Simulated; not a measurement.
Planning a run of the program on In2S3 (R-3c). The input:

```yaml
crystal:
  lattice:
    - [3.2805, 1.8939975581, 5.8566666667]
    - [-3.2805, 1.8939975581, 5.8566666667]
    - [0.0, -3.7879951162, 5.8566666667]
  atoms:
    - { symbol: In, position: [0.3553784726, 0.3553784726, 0.3553784726] }
    - { symbol: In, position: [0.1446215274, 0.1446215274, 0.1446215274] }
    - { symbol: In, position: [0.6446215274, 0.6446215274, 0.6446215274] }
    - { symbol: In, position: [0.8553784726, 0.8553784726, 0.8553784726] }
    - { symbol: S, position: [0.5468948785, 0.9531051215, 0.25] }
    - { symbol: S, position: [0.25, 0.5468948785, 0.9531051215] }
    - { symbol: S, position: [0.9531051215, 0.25, 0.5468948785] }
    - { symbol: S, position: [0.4531051215, 0.0468948785, 0.75] }
    - { symbol: S, position: [0.75, 0.4531051215, 0.0468948785] }
    - { symbol: S, position: [0.0468948785, 0.75, 0.4531051215] }
kpoints:
  mp_grid: { grid: [2, 2, 2] }
hamiltonian:
  xc: lda
  pseudopotentials: { kind: paw, paw: { folder: soft_1 }, xc_functional: pbe }
scf:
  occupations: { method: fixed }
gw:
  n_empty_bands: 1617
  ecut_chi: 220
  qp_bands: [v3, c3]
  qp_kpoints: band_edges
  screening: { model: contour_deformation }
```

```sh
dft run input.yaml --threads 4 --pin off --max-ram 138240MiB --backend cuda --events-out ev --progress --plain --runs-dir out --devices 1 --max-vram 26GiB
```

Estimate wall time and host memory on 1 × NVIDIA H100 80GB HBM3 (shared by 3 runs) with 4 threads of AMD EPYC 7R13 (Zen 3), shared host.

It took 25 s; on shared hardware allow 13 s to 50 s. Peak host memory was 3.4 GiB. The sizes that set the cost: 4243 plane waves a state, 4 irreducible k points, 1661 bands summed, 1593 plane waves in the screening and 8 SCF cycles.

The screening grows as filled bands × empty bands × pairs of k points, times the square of the screening basis for the matrix.

[Paths, hosts, dates, memory and timing lines, banners, echoed tables and standing remarks are left out of the program output.]

[Logs are printed without paths, hosts, clocks, repeated set-up lines and the standing remarks that a program may print on its own settings, such as how far it seeks lower states.]

[Runs of the session that timed out or met a known fault of the program may be left out.]

[Cells called generated may have been cut or substituted from an entry of the Crystallography Open Database or the Materials Project.]

[Hosts, paths, dates, database ids (printed as entryN), source tags and the programs' standing remarks are cut or masked in the printed files.]
